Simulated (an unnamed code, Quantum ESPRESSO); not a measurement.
# GaN (Fm-3m): what a setting does to the phonons, part 4 of 4

Wanted: convergence of the phonon frequencies of GaN (Fm-3m).

Quantum ESPRESSO 7.5; DFT LDA, scalar-relativistic, plane waves, GBRV ultrasoft pseudopotentials.

So far. Step 27 (Zone-centre response, cutoff 36 Ry): The highest optical mode lies at 260.6 cm⁻¹, -2.0 from the run before. Step 28 (Linear response at Γ, cutoff 45 Ry): The highest optical mode lies at 261.4 cm⁻¹, +0.8 from the run before. The relaxed cell has a = 4.184 Å (conventional setting).

## (30) Linear response at Γ, cutoff 56 Ry

It starts from a fresh copy of the ground state of step 29.

The input, ph.in:

```
phonons
 &inputph
    prefix='x',
    outdir='./tmp',
    fildyn='s.dyn',
    tr2_ph=1.0d-18,
    alpha_mix(1)=0.4,
    nmix_ph=8,
 /
0.000000000 0.000000000 0.000000000
```

Launch:

```console
$ OMP_NUM_THREADS=1 mpirun -n 4 ph.x -nk 4 -in ph.in > ph.out
```

The log of the run:

```text
[banners, grids, parts of the stress and lines that vanish by symmetry left out]
[banner, memory and clock lines left out]
Program PHONON v.7.5

[...]
Exchange-correlation= PZ
                           (   1   1   0   0   0   0   0)
[...]
kinetic-energy cut-off    =      56.0000  Ry
     charge density cut-off    =     336.0000  Ry
     convergence threshold     =      1.0E-18
[...]
Exchange-correlation= PZ
                           (   1   1   0   0   0   0   0)
[...]
q = (   0.0000000   0.0000000   0.0000000 )
     49 Sym.Ops. (with q -> -q+G )
     G cutoff =  265.9668  (  12891 G-vectors)     FFT grid: ( 36, 36, 36)
     G cutoff =  177.3112  (   6879 G-vectors)  smooth grid: ( 27, 27, 27)
     number of k points=    72  Gaussian smearing, width (Ry)=  0.0020
[...]
Mode symmetry, O_h (m-3m)  point group:
[...]
Representation #   1 modes #   1   2   3
[...]
End of self-consistent calculation
     Convergence has been achieved
     Representation #   2 modes #   4   5   6
[...]
End of self-consistent calculation
     Convergence has been achieved
[...]
q = (    0.000000000   0.000000000   0.000000000 )
[...]
freq (    1) =      -0.267236 [THz] =      -8.914036 [cm-1]
     freq (    2) =      -0.267236 [THz] =      -8.914036 [cm-1]
     freq (    3) =      -0.267236 [THz] =      -8.914036 [cm-1]
     freq (    4) =       7.831780 [THz] =     261.240062 [cm-1]
     freq (    5) =       7.831780 [THz] =     261.240062 [cm-1]
     freq (    6) =       7.831780 [THz] =     261.240062 [cm-1]
[...]
Mode symmetry, O_h (m-3m)  point group:
     freq (   1-   3) =         -8.9  [cm-1]   --> T_1u G_15  G_4- I
     freq (   4-   6) =        261.2  [cm-1]   --> T_1u G_15  G_4- I
```

The highest optical mode lies at 261.2 cm⁻¹, -0.1 from the run before.

## (31) The series together: ecutwfc

No sum rule. Series, by row:

| ecutwfc (Ry) | mode 1 (cm⁻¹) | mode 2 (cm⁻¹) | mode 3 (cm⁻¹) | mode 4 (cm⁻¹) | mode 5 (cm⁻¹) | mode 6 (cm⁻¹) | pressure (GPa) |
| --- | --- | --- | --- | --- | --- | --- | --- |
| 16 | -3.42 | -3.42 | -3.42 | 451.5 | 451.5 | 451.5 | -1658 |
| 22 | 8.46 | 8.46 | 8.46 | 212.9 | 212.9 | 212.9 | -250.4 |
| 29 | -3.28 | -3.28 | -3.28 | 262.6 | 262.6 | 262.6 | -18.98 |
| 36 | -11.38 | -11.38 | -11.38 | 260.6 | 260.6 | 260.6 | -0.01 |
| 45 | -10.07 | -10.07 | -10.07 | 261.4 | 261.4 | 261.4 | -0.2 |
| 56 | -8.91 | -8.91 | -8.91 | 261.2 | 261.2 | 261.2 | 0.63 |

Shifts of the modes along the series. Table of frequency less that of the tightest run, optical mode 1 by ecutwfc:

| ecutwfc (Ry) | frequency less that of the tightest run, optical mode 1 (cm⁻¹) |
| --- | --- |
| 16.0 | 190 |
| 22.0 | -48.4 |
| 29.0 | 1.35 |
| 36.0 | -0.67 |
| 45.0 | 0.11 |
| 56.0 | 0 |

The loosest runs are far off; in its optical modes the run next to the reference lies 0.11 cm⁻¹ from it.

## (32) The same in the unnamed code

The same cell goes through another code, with its own cutoff. The potentials differ. Its k mesh is centred on Γ.

This step: DFT LDA, scalar-relativistic, plane waves, PseudoDojo norm-conserving pseudopotentials (unnamed code).

The input, input.yaml:

```yaml
crystal:
  lattice:
    - [-2.091751626, 0.0, 2.091751626]
    - [0.0, 2.091751626, 2.091751626]
    - [-2.091751626, 2.091751626, 0.0]
  atoms:
    - { symbol: Ga, position: [0.0, 0.0, 0.0] }
    - { symbol: "N", position: [0.5, 0.5, 0.5] }
kpoints:
  mp_grid: { grid: [12, 12, 12] }
hamiltonian:
  xc: lda
  pseudopotentials: { kind: nc, accuracy: standard }
scf:
  occupations: { method: fixed }
output:
  eigenvalues: true
phonons:
  method: dfpt
```

Launch:

```console
$ dft run input.yaml --threads 4 --pin off --max-ram 8192MiB --backend cpu --events-out ev --progress --plain --runs-dir out
```

The log of the run:

```text
Engine: dft, aarch64-unknown-linux-gnu
Pseudopotentials: kind: nc
Pseudopotential: Ga, nc, valence charge 13, recommended cutoff 1088.45545 eV (normal), Ga.nc.paw (PseudoDojo's, or run here from an input of PseudoDojo's; its table is named by hamiltonian.pseudopotentials.accuracy)
Pseudopotential: N, nc, valence charge 5, recommended cutoff 1142.878222 eV (normal), N.nc.paw (PseudoDojo's, or run here from an input of PseudoDojo's; its table is named by hamiltonian.pseudopotentials.accuracy)
Functional definition: SPW92
  exchange = slater_x
  correlation = pw_c
Crystal: 2 atoms, lattice volume = 18.305 Å³
Basis set: ecut = 1142.878222 eV, 1639 PW (Γ), exchange–correlation on 72×72×72 points (8 copies of the dense FFT grid, shifted against one another)
Bands: 13, of which v1, the nominal top of the filled ones, is band 9 counted from 1 (8 counted from 0)
Symmetry: 48 space group operations
k-points: 163 of 1728 (irreducible under 8 space group operations, time reversal used)
Non-local potential: Ga, projectors of the file, l = 0: 2, l = 1: 2, l = 2: 2
Non-local potential: N, projectors of the file, l = 0: 2, l = 1: 2
Initial density: superposition of atomic densities (chi_scale 0.1, normalization cell, long waves kept (reshape's long-wave potential 0.00 eV rms))
Initial wavefunctions: pseudopotential atomic-orbital guess
Functional: x = slater, c = lda
SCF iter   1: F=—  HF=-2360.815002 eV  |F-HF|=—  |Δ(HF+E_count)|=         —  Δρ=9.19e-2  dr2=1.50e0  ethr=3.10e-3  ⟨swp⟩=4.7  Hψ=10244  notcnv=0  defer=287
preconditioner: auto → none  [insulator: Δε(μ)=1.754 eV  Ē_g=19.552 eV  n_scr=8 (ndim 8)  ℏωp=36.8 eV  f_vac=0.000  ε∞_Penn≈4.5]
SCF iter   2: F=—  HF=-2360.451243 eV  |F-HF|=—  |Δ(HF+E_count)|=   3.64e-1  Δρ=4.89e-2  dr2=2.47e-1  ethr=3.10e-3  ⟨swp⟩=2.1  Hψ=4366  notcnv=0  defer=244
SCF iter   3: F=—  HF=-2360.383859 eV  |F-HF|=—  |Δ(HF+E_count)|=   6.74e-2  Δρ=1.59e-2  dr2=1.89e-2  ethr=1.37e-3  ⟨swp⟩=2.1  Hψ=3070  notcnv=0  defer=319
SCF iter   4: F=—  HF=-2360.380270 eV  |F-HF|=—  |Δ(HF+E_count)|=   3.59e-3  Δρ=2.30e-3  dr2=3.32e-4  ethr=1.05e-4  ⟨swp⟩=2.0  Hψ=2601  notcnv=0  defer=320
SCF iter   5: F=—  HF=-2360.380248 eV  |F-HF|=—  |Δ(HF+E_count)|=   2.17e-5  Δρ=2.43e-4  dr2=2.41e-6  ethr=1.84e-6  ⟨swp⟩=2.5  Hψ=3445  notcnv=0  defer=318
SCF iter   6: F=—  HF=-2360.380251 eV  |F-HF|=—  |Δ(HF+E_count)|=   3.12e-6  Δρ=6.73e-5  dr2=3.14e-7  ethr=1.34e-8  ⟨swp⟩=2.1  Hψ=3448  notcnv=0  defer=41
SCF iter   7: F=—  HF=-2360.380249 eV  |F-HF|=—  |Δ(HF+E_count)|=   2.40e-6  Δρ=9.91e-6  dr2=7.18e-9  ethr=1.75e-9  ⟨swp⟩=2.7  Hψ=3712  notcnv=0
SCF iter   8: F=-2360.380249 eV  HF=-2360.380249 eV  |F-HF|=4.00e-11  |Δ(HF+E_count)|=   2.34e-9  Δρ=9.40e-7  dr2=5.84e-11  ethr=1.00e-12  ⟨swp⟩=6.3  Hψ=14351  notcnv=0
SCF 1 converged in 8 iterations: F = -2360.380249 eV  dr2 = 5.84e-11
DFPT response loops at Γ: preconditioner auto → none (the input reference at scf.mixing.eps_inf says where Resta's filter doesn't serve); β = 0.50; Broyden in place of MSR1
SCF converged after 8 iterations
Free energy (F): -2360.380249 eV
Harris-Foulkes:  -2360.380249 eV  (|F-HF|=4.00e-11)
Internal energy: -2360.380249 eV  (E = F + TS)
E sigma→0 (E₀):  -2360.380249 eV
Fermi energy:    14.577190 eV
--- Per-component energies (eV) ---
  E_band       = 70.223107
  E_kinetic    = 1911.716925
  E_local      = -1248.644373  (includes V_loc(G=0)·N_el)
  E_nonlocal   = -1075.171886
  E_hartree    = 471.770508
  E_xc         = -645.475882
  E_vxc        = -461.218418  (∫ρ·V_xc dr)
  E_ewald      = -1774.575541
  E_smearing   = -0.000000  (= −TS)
  E_closure    = 0.000000  (closes the sum)
  Σ components = -2360.380249   (vs F -2360.380249, Δ=0.00e0)
--- Band table (eV; the first three rows and the last of 163) ---
  k-point 0: bands = [... 5 lower, 0.4506, 14.0194, 14.0194, 14.0194, 17.2283, 29.3705, 29.3705, 29.3705]
  k-point 1: bands = [... 5 lower, 0.4398, 13.1797, 14.0367, 14.0367, 17.9013, 27.3756, 28.8269, 28.8269]
  k-point 2: bands = [... 5 lower, 0.4356, 11.5417, 14.0890, 14.0890, 18.9880, 25.4505, 27.4091, 27.4091]
  k-point 162: bands = [... 5 lower, 3.7124, 7.1664, 11.3904, 11.3904, 15.1734, 22.3999, 26.6498, 29.2279]
--- Phonons (Γ-DFPT): 2 representative perturbations + reference, on 163 of 1728 k-points (Σ response iterations 6) ---
  k mesh reduced under 8 symmetry operations, with k and −k counted as one. Each operation leaves every solved perturbation unchanged. A smaller set is not used because it would not reduce the number of displacements times k-points to solve
  ASR residual: 8.112e-4 → 0.000e0 eV/Å²; symmetrization residual: 1.683e-6 eV/Å²
  ASR residual per site (eV/Å²): 8.11e-4 7.85e-4
  Γ frequencies (cm⁻¹): 0.00 0.00 0.00 245.07 245.07 245.07
  non-analytic LO–TO correction: not included (Born effective charges unavailable; polar crystals: no LO–TO splitting at Γ)
```

Wall time 9.3 s (4 threads); peak memory 0.62 GiB.

Read from the output:

```
gap on the k-mesh                                : 0.5963 eV
sum-rule residual before enforcement             : 8.11e-4 eV/Å²
highest optical zone-centre mode (no LO-TO term) : 245.1 cm⁻¹
lowest optical zone-centre mode                  : 245.1 cm⁻¹
```

## (33) The two compared: QE GBRV and the unnamed code, PseudoDojo

Numbers from this step:

```
root-mean-square difference : 16.46 cm⁻¹
largest difference          : 16.46 cm⁻¹
```

Frequencies side by side, by row:

| q (reciprocal lattice) | mode | QE GBRV (cm⁻¹) | unnamed code, PseudoDojo (cm⁻¹) |
| --- | --- | --- | --- |
| 0 0 0 | 1 | 0 | 0 |
| 0 0 0 | 2 | 0 | 0 |
| 0 0 0 | 3 | 0 | 0 |
| 0 0 0 | 4 | 261.5 | 245.1 |
| 0 0 0 | 5 | 261.5 | 245.1 |
| 0 0 0 | 6 | 261.5 | 245.1 |

At the zone centre the largest difference (acoustic modes at Γ apart) is 6 % of the highest mode.

## (34) Outcome

```
space group after relaxation                                           : Fm-3m
volume per atom                                                        : 9.15 Å³
gap on the k-mesh                                                      : 0.573 eV
highest optical zone-centre mode (no LO-TO term)                       : 261.5 cm⁻¹
imaginary optical modes at the zone centre (no q mesh in this session) : none
shift between the two narrowest values of degauss                      : 0 cm⁻¹
shift between the two tightest values of ecutwfc                       : 0.11 cm⁻¹
largest difference from the unnamed code, PseudoDojo                             : 16.5 cm⁻¹
```

In words: The step to the tightest ecutwfc moves no mode (acoustic ones at Γ apart) by more than 0.15 cm⁻¹, and from ecutwfc 36 Ry on these modes hold within 1 cm⁻¹ of the tightest run. Over the series in ecutwfc the highest listed mode runs from 212.9 to 451.5 cm⁻¹. The narrowest two smearings differ by 0.0 cm⁻¹ on this fixed k mesh; smearing and mesh have to be converged together. Over the series in degauss the highest listed mode runs from 261.4 to 265.5 cm⁻¹. At the LDA level the optical modes of GaN (Fm-3m) at the zone centre lie at 262 cm⁻¹. A gap of 0.57 eV stands on the final mesh although smearing was kept, so ε∞, Born charges and the LO-TO term are missing. QE GBRV and the unnamed code, PseudoDojo differ by 16.5 cm⁻¹ in the root mean square and by 16.5 cm⁻¹ at most, 6.3 % of the highest mode compared (acoustic modes at Γ left out); the two use different potentials, and the cell was not relaxed for the second set. These are harmonic frequencies at zero temperature: anharmonic shifts and linewidths and thermal expansion are left out. The LDA runs differ in the fit of the correlation energy, Perdew-Zunger in some and Perdew-Wang in others. The structure comes from a database and need not be the phase that is stable at ambient conditions.

[Host names and launcher messages were left out of these logs when they were recorded.]

[Logs are printed without paths, hosts, clocks, repeated set-up lines and the standing remarks that a program may print on its own settings, such as how far it seeks lower states.]

[Hosts, paths, dates, database ids (printed as entryN), source tags and the programs' standing remarks are cut or masked in the printed files.]
